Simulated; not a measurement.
# Collinear magnetic orders of CoCu2GeSe4

Aim: find out whether CoCu2GeSe4 carries moments, and which collinear order costs least.

Method: PBEsol with U = 3.5 eV on Co d and U = 6 eV on Cu d; plane-wave spin-polarised DFT, collinear, default PAW files, self-consistent single point.

## 1. Set-up

The structure is tetragonal, space group I-4 (No. 82). The conventional cell has a = 5.600 Å, b = 5.600 Å, c = 11.165 Å, α = 90.00°, β = 90.00°, γ = 90.00°. Nearest to Co lie 4 Se at 2.38 Å. Nearest to Cu lie 4 Se at 2.42 Å. Nearest to Cu lie 4 Se at 2.43 Å. Nearest to Ge lie 4 Se at 2.47 Å. Nearest to Se lie 1 Co at 2.38 Å and 2 Cu at 2.42 to 2.43 Å and 1 Ge at 2.47 Å. Farther neighbours and most contacts between anions are not listed.

## 2. Start 1: ferro +++

A self-consistent run from these starting moments shows which magnetic state they lead to.

All moments start parallel, the simplest order.

Input file input.yaml:

```yaml
crystal:
  lattice:
    - [-2.800063, 2.800063, 5.582456]
    - [2.800063, -2.800063, 5.582456]
    - [2.800063, 2.800063, -5.582456]
  atoms:
    - { symbol: Co, position: [0.5, 0.5, 0.0], spin: 3.0 }
    - { symbol: Cu, position: [0.0, 0.0, 0.0], spin: 1.0 }
    - { symbol: Cu, position: [0.25, 0.75, 0.5], spin: 1.0 }
    - { symbol: Ge, position: [0.75, 0.25, 0.5] }
    - { symbol: Se, position: [0.622113, 0.128927, 0.993929] }
    - { symbol: Se, position: [0.871073, 0.865002, 0.493186] }
    - { symbol: Se, position: [0.134998, 0.628184, 0.006071] }
    - { symbol: Se, position: [0.371816, 0.377887, 0.506814] }
magnetization:
  spin_polarized: true
kpoints:
  mp_grid: { grid: [8, 8, 8] }
hamiltonian:
  xc: pbesol
  hubbard:
    sites:
      - { species: Co, l: d, u_eff: 3.5 }
      - { species: Cu, l: d, u_eff: 6.0 }
    projectors: ortho-atomic
scf:
  occupations: { method: fermi_dirac, width: 0.05 }
checkpoint:
  write: ground.run
  compress: false
  write_wavefunctions: false
  write_every: 100000
```

The run is started by

```sh
dft run input.yaml --threads 4 --pin off --max-ram 8192MiB --backend cpu --events-out ev --progress --plain --runs-dir out
```

Numbers of over 12 decimals in the logs are rounded to 6 here.

Output:

```text
Engine: dft, aarch64-unknown-linux-gnu
Pseudopotentials: kind: paw
Pseudopotential: Co, paw, valence charge 17, recommended cutoff 420 eV (normal), Co.paw
Pseudopotential: Cu, paw, valence charge 19, recommended cutoff 420 eV (normal), Cu.paw
Pseudopotential: Ge, paw, valence charge 14, recommended cutoff 420 eV (normal), Ge.paw
Pseudopotential: Se, paw, valence charge 16, recommended cutoff 420 eV (normal), Se.paw
Functional definition: PBEsol
  exchange = pbesol_x
  correlation = pbesol_c
Crystal: 8 atoms, lattice volume = 175.074 Å³
Basis set: ecut = 420 eV, 3467 PW (Γ)
Bands: 83, of which v1, the nominal top of the filled ones, is band 67 counted from 1 (66 counted from 0)
Symmetry: 4 space group operations
Space group: I-4 (ITA 82), of the structure as read, at distance tolerance 5.6e-5 Å
Magnetic group: BNS 82.39 (UNI 699), of the structure as read, at distance tolerance 5.6e-5 Å
k-points: 78 of 512 (time reversal used)
Non-local potential: Co, projectors of the file, l = 0: 3, l = 1: 2, l = 2: 3, l = 3: 1
Non-local potential: Cu, projectors of the file, l = 0: 3, l = 1: 2, l = 2: 3, l = 3: 1
Non-local potential: Ge, projectors of the file, l = 0: 2, l = 1: 2, l = 2: 3, l = 3: 1
Non-local potential: Se, projectors of the file, l = 0: 2, l = 1: 2, l = 2: 3, l = 3: 1
PAW form: soft (Blöchl's): semilocal exchange-correlation on the pseudo side does not see the compensation charge
PAW frozen core: Co, regenerated for the run's functional, and the local potential with it (the file was generated under x = pbe(κ = 0.804, μ = 0.219515), c = pbe(β = 0.066725))
PAW frozen core: Cu, regenerated for the run's functional, and the local potential with it (the file was generated under x = pbe(κ = 0.804, μ = 0.219515), c = pbe(β = 0.066725))
PAW frozen core: Ge, regenerated for the run's functional, and the local potential with it (the file was generated under x = pbe(κ = 0.804, μ = 0.219515), c = pbe(β = 0.066725))
PAW frozen core: Se, regenerated for the run's functional, and the local potential with it (the file was generated under x = pbe(κ = 0.804, μ = 0.219515), c = pbe(β = 0.066725))
PAW one-centre angular grid: Co, 590 points (default); XC on 64 Gauss nodes
PAW one-centre angular grid: Cu, 590 points (default); XC on 64 Gauss nodes
PAW one-centre angular grid: Ge, 590 points (default); XC on 64 Gauss nodes
PAW one-centre angular grid: Se, 590 points (default); XC on 64 Gauss nodes
Initial density: superposition of atomic densities (chi_scale 0.1, normalization cell)
Starting moments: Σ|m| = 5 μB on 3 of 8 sites
Initial wavefunctions: pseudopotential atomic-orbital guess
Functional: x = pbesol(κ = 0.804, μ = 0.123457), c = pbesol(β = 0.046)
SCF iter   1: F=—  HF=-44219.967478 eV  |F-HF|=—  |Δ(HF+E_count)|=         —  Δρ=1.15e-1 (↑7.25e-2 ↓1.15e-1)  dr2=3.73e1  dr2_m=6.47e0  M=2.556 μB ∫|m|=2.647 μB  β_m=0.30  ethr=3.10e-3  ⟨swp⟩=6.0  Hψ=45137  notcnv=0  defer=10
preconditioner: auto → Kerker (q_TF=auto, 2.606 Å⁻¹)  [metal: Δε(μ)=0.004 eV  Ē_g=12.712 eV  σ=0.050 eV  W_gap=0.02  n_scr=60 (ndim 8)  ℏωp=23.3 eV  f_vac=0.070  D(μ)=5.20/eV (n_scr^D=36)]
spin=Collinear: Kerker preconditioning applied to the charge; magnetization (m = ρ↑ − ρ↓) channel mixes plain (no charge-response kernel on spin).
SCF iter   2: F=—  HF=-44220.061692 eV  |F-HF|=—  |Δ(HF+E_count)|=   9.42e-2  Δρ=9.32e-2 (↑4.27e-2 ↓9.32e-2)  dr2=1.44e1  dr2_m=3.40e0  M=3.194 μB ∫|m|=3.453 μB  β_m=0.30  ethr=3.10e-3  ⟨swp⟩=3.3  Hψ=27408  notcnv=0  defer=1533
SCF iter   3: F=—  HF=-44219.098156 eV  |F-HF|=—  |Δ(HF+E_count)|=   9.64e-1  Δρ=3.42e-2 (↑2.80e-2 ↓3.42e-2)  dr2=9.79e-1  dr2_m=1.27e0  M=2.995 μB ∫|m|=3.053 μB  β_m=0.30  ethr=3.10e-3  ⟨swp⟩=2.6  Hψ=26612  notcnv=0  defer=1275
SCF iter   4: F=—  HF=-44219.369990 eV  |F-HF|=—  |Δ(HF+E_count)|=   2.72e-1  Δρ=2.34e-2 (↑2.34e-2 ↓2.20e-2)  dr2=6.14e-1  dr2_m=6.85e-1  M=2.993 μB ∫|m|=3.032 μB  β_m=0.30  ethr=7.36e-4  ⟨swp⟩=2.0  Hψ=18179  notcnv=0  defer=1430
SCF iter   5: F=—  HF=-44219.527710 eV  |F-HF|=—  |Δ(HF+E_count)|=   1.58e-1  Δρ=1.75e-2 (↑1.75e-2 ↓1.53e-2)  dr2=9.85e-2  dr2_m=3.91e-1  M=2.994 μB ∫|m|=3.025 μB  β_m=0.30  ethr=4.62e-4  ⟨swp⟩=2.9  Hψ=23873  notcnv=0  defer=1442
SCF iter   6: F=—  HF=-44219.648258 eV  |F-HF|=—  |Δ(HF+E_count)|=   1.21e-1  Δρ=1.58e-2 (↑9.61e-3 ↓1.58e-2)  dr2=1.33e-1  dr2_m=2.47e-1  M=2.998 μB ∫|m|=3.029 μB  β_m=0.30  ethr=7.41e-5  ⟨swp⟩=2.5  Hψ=25342  notcnv=0  defer=1421
SCF iter   7: F=—  HF=-44219.738118 eV  |F-HF|=—  |Δ(HF+E_count)|=   8.99e-2  Δρ=1.19e-2 (↑7.78e-3 ↓1.19e-2)  dr2=9.91e-2  dr2_m=1.41e-1  M=2.998 μB ∫|m|=3.028 μB  β_m=0.30  ethr=7.41e-5  ⟨swp⟩=2.3  Hψ=15883  notcnv=0  defer=1419
SCF iter   8: F=—  HF=-44219.776070 eV  |F-HF|=—  |Δ(HF+E_count)|=   3.80e-2  Δρ=7.03e-3 (↑7.03e-3 ↓6.63e-3)  dr2=1.29e-2  dr2_m=7.19e-2  M=2.998 μB ∫|m|=3.027 μB  β_m=0.30  ethr=7.41e-5  ⟨swp⟩=2.0  Hψ=15566  notcnv=0  defer=1418
SCF iter   9: F=—  HF=-44219.805794 eV  |F-HF|=—  |Δ(HF+E_count)|=   2.97e-2  Δρ=5.08e-3 (↑5.08e-3 ↓5.05e-3)  dr2=7.62e-3  dr2_m=3.96e-2  M=2.998 μB ∫|m|=3.027 μB  β_m=0.30  ethr=9.66e-6  ⟨swp⟩=1.7  Hψ=15899  notcnv=0  defer=1405
Mixer restart at iter 9: flushing history
spin-set hold released at iteration 9 (site moments contracting): the magnetisation degrees of freedom join the quasi-Newton model from the next iteration; the mixer history was flushed
[...]
SCF iter  23: F=-44219.839180 eV  HF=-44219.839180 eV  |F-HF|=6.98e-9  |Δ(HF+E_count)|=   2.75e-9  Δρ=1.67e-6 (↑1.67e-6 ↓1.63e-6)  dr2=3.38e-8  dr2_m=1.80e-10  M=2.998 μB ∫|m|=3.027 μB  β_m=0.92  ethr=7.52e-11  ⟨swp⟩=3.0  Hψ=28324  notcnv=0
iter 24 met the thresholds in force, and the SCF goes on: an eigenvalue changes by 1.08 meV, over its tolerance of 0.50 meV (output.eigenvalues, Limitations)
SCF iter  24: F=-44219.839180 eV  HF=-44219.839180 eV  |F-HF|=5.09e-8  |Δ(HF+E_count)|=   1.84e-8  Δρ=3.75e-6 (↑2.46e-6 ↓3.75e-6)  dr2=4.93e-8  dr2_m=1.41e-9  M=2.998 μB ∫|m|=3.027 μB  β_m=1.00  ethr=2.54e-11  ⟨swp⟩=1.0  Hψ=35471  notcnv=0
Mixer restart at iter 24: flushing history
SCF iter  25: F=-44219.839179 eV  HF=-44219.839180 eV  |F-HF|=1.28e-6  |Δ(HF+E_count)|=   1.94e-7  Δρ=1.93e-5 (↑1.09e-5 ↓1.93e-5)  dr2=1.28e-6  dr2_m=4.24e-8  M=2.998 μB ∫|m|=3.027 μB  β_m=1.00  ethr=2.54e-11  ⟨swp⟩=3.0  Hψ=24602  notcnv=0  defer=1422  κ⁻¹=1.0e0(r=1)
SCF iter  26: F=-44219.839180 eV  HF=-44219.839180 eV  |F-HF|=4.09e-8  |Δ(HF+E_count)|=   1.95e-7  Δρ=3.57e-6 (↑1.92e-6 ↓3.57e-6)  dr2=4.43e-8  dr2_m=1.73e-9  M=2.998 μB ∫|m|=3.027 μB  ethr=2.54e-11  ⟨swp⟩=1.0  Hψ=37385  notcnv=0
SCF 1 converged in 26 iterations: F = -44219.839180 eV  dr2 = 4.43e-8
  greatest PAW one-centre occupation: 1.003 electrons in one spin orbital (limit 2), on the Co atom at site 0 (counted from 0), in its partial waves of l = 1
Symmetry: 1 space group operations
k-points: 260 of 512 (time reversal used)
Initial density: read from a saved state, or passed on in memory by an earlier SCF of this step, an earlier step, the calling program or the single point that the run made first
Starting moments: Σ|m| = 5 μB on 3 of 8 sites; this step starts from the density that it was given
Initial wavefunctions: those read from a saved state, or passed on in memory by an earlier step or the calling program
iter 1 solved again at ethr=3.35e-11 eV; its pass at ethr=7.52e-7 eV (dr2=4.45e-8 eV) is discarded
SCF iter   1: F=—  HF=-44219.839180 eV  |F-HF|=—  |Δ(HF+E_count)|=         —  Δρ=3.58e-6 (↑1.92e-6 ↓3.58e-6)  dr2=4.45e-8  dr2_m=1.74e-9  M=2.998 μB ∫|m|=3.027 μB  ethr=3.35e-11  ⟨swp⟩=1.0  Hψ=182942  notcnv=0
preconditioner: auto → Resta (q_TF=auto, 2.606 Å⁻¹)  ε∞=5.4  [insulator: Δε(μ)=0.186 eV  Ē_g=10.274 eV  σ=0.050 eV  W_gap=0.72  n_scr=60 (ndim 8)  ℏωp=21.6 eV  f_vac=0.131  D(μ)=0.05/eV (n_scr^D=0)  ε∞_Penn≈5.4]
spin=Collinear: Resta preconditioning applied to the charge; magnetization (m = ρ↑ − ρ↓) channel mixes plain (no charge-response kernel on spin).
SCF iter   2: F=—  HF=-44219.839180 eV  |F-HF|=—  |Δ(HF+E_count)|=   2.04e-7  Δρ=2.21e-5 (↑1.03e-5 ↓2.21e-5)  dr2=1.65e-6  dr2_m=6.62e-8  M=2.998 μB ∫|m|=3.027 μB  β_m=0.30  ethr=3.35e-11  ⟨swp⟩=1.0  Hψ=151195  notcnv=0
SCF iter   3: F=-44219.839180 eV  HF=-44219.839180 eV  |F-HF|=9.21e-8  |Δ(HF+E_count)|=   1.89e-7  Δρ=6.03e-6 (↑3.87e-6 ↓6.03e-6)  dr2=7.70e-8  dr2_m=2.76e-9  M=2.998 μB ∫|m|=3.027 μB  ethr=3.35e-11  ⟨swp⟩=1.0  Hψ=123400  notcnv=0
SCF 2 converged in 3 iterations: F = -44219.839180 eV  dr2 = 7.70e-8
SCF converged after 26 iterations
an eigenvalue changed by more than its tolerance at an iteration that met the thresholds in force, so the SCF went on 2 times, its first undamped step at iteration 24: the last check found none over its tolerance
Magnetization: 2.9985 μB (67.9992 up, 65.0008 down)
Absolute magnetization: 3.0137 μB (∫|ρ↑−ρ↓|, with the PAW one-centre terms)
Spin contamination: 0.0211 ħ² per cell (⟨S²⟩ above its minimum at these occupations)
Per-site moments (μB) at R_I (Å): [(2.324537, 0.980774), (0.033249, 0.999140), (0.029114, 1.000804), (0.014357, 1.016860), (0.051421, 0.980774), (0.051421, 0.980774), (0.051421, 0.980774), (0.051421, 0.980774)]
Free energy (F): -44219.839180 eV
Harris-Foulkes:  -44219.839180 eV  (|F-HF|=4.09e-8)
Internal energy: -44219.838627 eV  (E = F + TS)
E sigma→0 (E₀):  -44219.838903 eV
Entropy (-TS):   -0.000553 eV (-0.069 meV/atom)
Fermi energy:    8.549487 eV
--- Per-component energies (eV) ---
  E_band       = -3144.844929
  E_kinetic    = 1632.730008
  E_local      = -27285.706073  (includes V_loc(G=0)·N_el)
  E_nonlocal   = -674.378453
  E_hartree    = 12505.752918
  E_xc         = -816.033003
  E_vxc        = -881.866223  (∫ρ·V_xc dr)
  E_hubbard    = 1.743419  (on-site DFT+U / exact-exchange correction)
  E_vhub       = -69.010541  (the Hubbard potential's part of the band-sum identity)
  E_paw        = -14214.191662  (= ΣΔE_a)
  E_vpaw       = -878.123037  (= ΣTr[D̂ρ^β])
  E_aug_tail   = -0.001576  (compensation charges beyond the density's cutoff)
  E_ewald      = -15375.306767
  E_core_change = 5.552562  (= ΣΔE_core)
  E_smearing   = -0.000553  (= −TS)
  E_closure    = 0.000000  (closes the sum)
  Σ components = -44219.839180   (vs F -44219.839180, Δ=0.00e0)
Occupation matrices written to <dir>
```

Run time: 6.6 min. Hardware: 4 threads of Arm Neoverse V1, shared host; peak memory 5.2 GiB.

In the SCF lines HF is the Harris–Foulkes energy and dr2 the Hartree energy of the density residual, in eV; the loop may stop once dr2 is under the threshold and the program's other checks hold. Hψ counts applications of the Hamiltonian.

Site moment by atom:

| atom | site moment (μB) |
| --- | --- |
| Co1 | 2.32 |
| Cu2 | 0.03 |
| Cu3 | 0.03 |
| Ge4 | 0.01 |
| Se5 | 0.05 |
| Se6 | 0.05 |
| Se7 | 0.05 |
| Se8 | 0.05 |

The run ends ferromagnetic, with moments up to 2.32 μB; some typed moments fell under 0.15 μB.

## 3. Run 2 (ferri +−−)

Now an order with opposed moments, at the same cutoff and smearing.

To compare like with like, the orbital state of the lowest run so far is carried over.

Input file input.yaml:

```yaml
crystal:
  lattice:
    - [-2.800063, 2.800063, 5.582456]
    - [2.800063, -2.800063, 5.582456]
    - [2.800063, 2.800063, -5.582456]
  atoms:
    - { symbol: Co, position: [0.5, 0.5, 0.0], spin: 3.0 }
    - { symbol: Cu, position: [0.0, 0.0, 0.0], spin: -1.0 }
    - { symbol: Cu, position: [0.25, 0.75, 0.5], spin: -1.0 }
    - { symbol: Ge, position: [0.75, 0.25, 0.5] }
    - { symbol: Se, position: [0.622113, 0.128927, 0.993929] }
    - { symbol: Se, position: [0.871073, 0.865002, 0.493186] }
    - { symbol: Se, position: [0.134998, 0.628184, 0.006071] }
    - { symbol: Se, position: [0.371816, 0.377887, 0.506814] }
magnetization:
  spin_polarized: true
kpoints:
  mp_grid: { grid: [8, 8, 8] }
hamiltonian:
  xc: pbesol
  hubbard:
    occupation_matrices:
      a0_more:
        matrix:
          - [0.9912, 0.0, 0.0, 0.0, 0.0]
          - [0.0, 0.9899, 0.0, 0.0, 0.0]
          - [0.0, 0.0, 0.9899, 0.0, 0.0]
          - [0.0, 0.0, 0.0, 0.987, 0.0054]
          - [0.0, 0.0, 0.0, 0.0054, 0.988]
      a0_less:
        matrix:
          - [0.9803, 0.0, 0.0, 0.0, 0.0]
          - [0.0, 0.2132, 0.0, 0.0, 0.0]
          - [0.0, 0.0, 0.2132, 0.0, 0.0]
          - [0.0, 0.0, 0.0, 0.9223, -0.1761]
          - [0.0, 0.0, 0.0, -0.1761, 0.2582]
      a1_more:
        matrix:
          - [0.9939, 0.0, 0.0, 0.0, 0.0]
          - [0.0, 0.9897, 0.0, 0.0, 0.0]
          - [0.0, 0.0, 0.9897, 0.0, 0.0]
          - [0.0, 0.0, 0.0, 0.9903, -0.0043]
          - [0.0, 0.0, 0.0, -0.0043, 0.9873]
      a1_less:
        matrix:
          - [0.992, 0.0, 0.0, 0.0, 0.0]
          - [0.0, 0.9836, 0.0, 0.0, 0.0]
          - [0.0, 0.0, 0.9836, 0.0, 0.0]
          - [0.0, 0.0, 0.0, 0.9899, -0.004]
          - [0.0, 0.0, 0.0, -0.004, 0.9853]
      a2_more:
        matrix:
          - [0.9884, 0.0, 0.0, 0.0, 0.0]
          - [0.0, 0.9884, 0.0, 0.0, 0.0]
          - [0.0, 0.0, 0.9884, 0.0, 0.0]
          - [0.0, 0.0, 0.0, 0.9956, 0.0]
          - [0.0, 0.0, 0.0, 0.0, 0.9896]
      a2_less:
        matrix:
          - [0.9882, 0.0, 0.0, 0.0, 0.0]
          - [0.0, 0.9849, 0.0, 0.0, 0.0]
          - [0.0, 0.0, 0.9849, 0.0, 0.0]
          - [0.0, 0.0, 0.0, 0.9939, 0.001]
          - [0.0, 0.0, 0.0, 0.001, 0.9839]
    sites:
      - { site: 0, l: d, u_eff: 3.5, starting_ns: [{ spin: up, occupation_matrix: a0_more }, { spin: down, occupation_matrix: a0_less }] }
      - { site: 1, l: d, u_eff: 6.0, starting_ns: [{ spin: up, occupation_matrix: a1_less }, { spin: down, occupation_matrix: a1_more }] }
      - { site: 2, l: d, u_eff: 6.0, starting_ns: [{ spin: up, occupation_matrix: a2_less }, { spin: down, occupation_matrix: a2_more }] }
    projectors: ortho-atomic
scf:
  occupations: { method: fermi_dirac, width: 0.05 }
  lower_state_search: "off"
checkpoint:
  write: ground.run
  compress: false
  write_wavefunctions: false
  write_every: 100000
```

Output:

```text
[...]
Crystal: 8 atoms, lattice volume = 175.074 Å³
Basis set: ecut = 420 eV, 3467 PW (Γ)
Bands: 83, of which v1, the nominal top of the filled ones, is band 67 counted from 1 (66 counted from 0)
Symmetry: 4 space group operations
[...]
k-points: 78 of 512 (time reversal used)
[...]
Starting moments: Σ|m| = 5 μB on 3 of 8 sites
[...]
SCF iter   1: F=—  HF=-44220.338462 eV  |F-HF|=—  |Δ(HF+E_count)|=         —  Δρ=1.03e-1 (↑2.23e-2 ↓1.03e-1)  dr2=1.46e1  dr2_m=5.48e0  M=2.144 μB ∫|m|=2.546 μB  β_m=0.30  ethr=3.10e-3  ⟨swp⟩=5.9  Hψ=45460  notcnv=0  defer=12
[...]
SCF iter  20: F=-44219.839180 eV  HF=-44219.839180 eV  |F-HF|=4.67e-8  |Δ(HF+E_count)|=   3.17e-7  Δρ=4.11e-6 (↑2.04e-6 ↓4.11e-6)  dr2=5.80e-8  dr2_m=2.59e-9  M=2.998 μB ∫|m|=3.027 μB  ethr=1.36e-11  ⟨swp⟩=1.0  Hψ=39311  notcnv=0
SCF 1 converged in 20 iterations: F = -44219.839180 eV  dr2 = 5.80e-8
[...]
SCF converged after 20 iterations
[...]
Magnetization: 2.9985 μB (67.9992 up, 65.0008 down)
Absolute magnetization: 3.0137 μB (∫|ρ↑−ρ↓|, with the PAW one-centre terms)
[...]
Per-site moments (μB) at R_I (Å): [(2.324589, 0.980774), (0.033243, 0.999140), (0.029107, 1.000804), (0.014361, 1.016860), (0.051413, 0.980774), (0.051413, 0.980774), (0.051413, 0.980774), (0.051413, 0.980774)]
Free energy (F): -44219.839180 eV
[...]
Internal energy: -44219.838627 eV  (E = F + TS)
E sigma→0 (E₀):  -44219.838903 eV
Entropy (-TS):   -0.000553 eV (-0.069 meV/atom)
Fermi energy:    8.549479 eV
[...]
--- Specified on-site occupations, and those of the state reported ---
  electrons in the specified blocks: 27.3047 specified, 27.3046 found
  site 1 (l=d) ↓: largest change of an orbital's occupation 0.0061; electrons 4.9509 specified, 4.9343 found; spectral distance 0.0090
  site 1 (l=d) ↑: largest change of an orbital's occupation 0.0061; electrons 4.9344 specified, 4.9509 found; spectral distance 0.0090
[...]
Occupation matrices written to <dir>
```

Elapsed: 2.6 min, on 4 threads; peak memory 2 GiB.

Site moment by atom:

| atom | site moment (μB) |
| --- | --- |
| Co1 | 2.32 |
| Cu2 | 0.03 |
| Cu3 | 0.03 |
| Ge4 | 0.01 |
| Se5 | 0.05 |
| Se6 | 0.05 |
| Se7 | 0.05 |
| Se8 | 0.05 |

The run ends ferromagnetic, with moments up to 2.32 μB; some typed moments fell under 0.15 μB.

(Continued in part 2 of 2.)

[Logs and program files are shortened in this print: banners, set-up blocks, solver, clock and traceback lines can be left out without a mark of their own.]

[Logs are printed without paths, hosts, clocks, repeated set-up lines and the standing remarks that a program may print on its own settings, such as how far it seeks lower states.]

[Hosts, paths, dates, database ids (printed as entryN), source tags and the programs' standing remarks are cut or masked in the printed files.]

[Where a cell is said to come from a database of computed structures, the database is the Materials Project.]
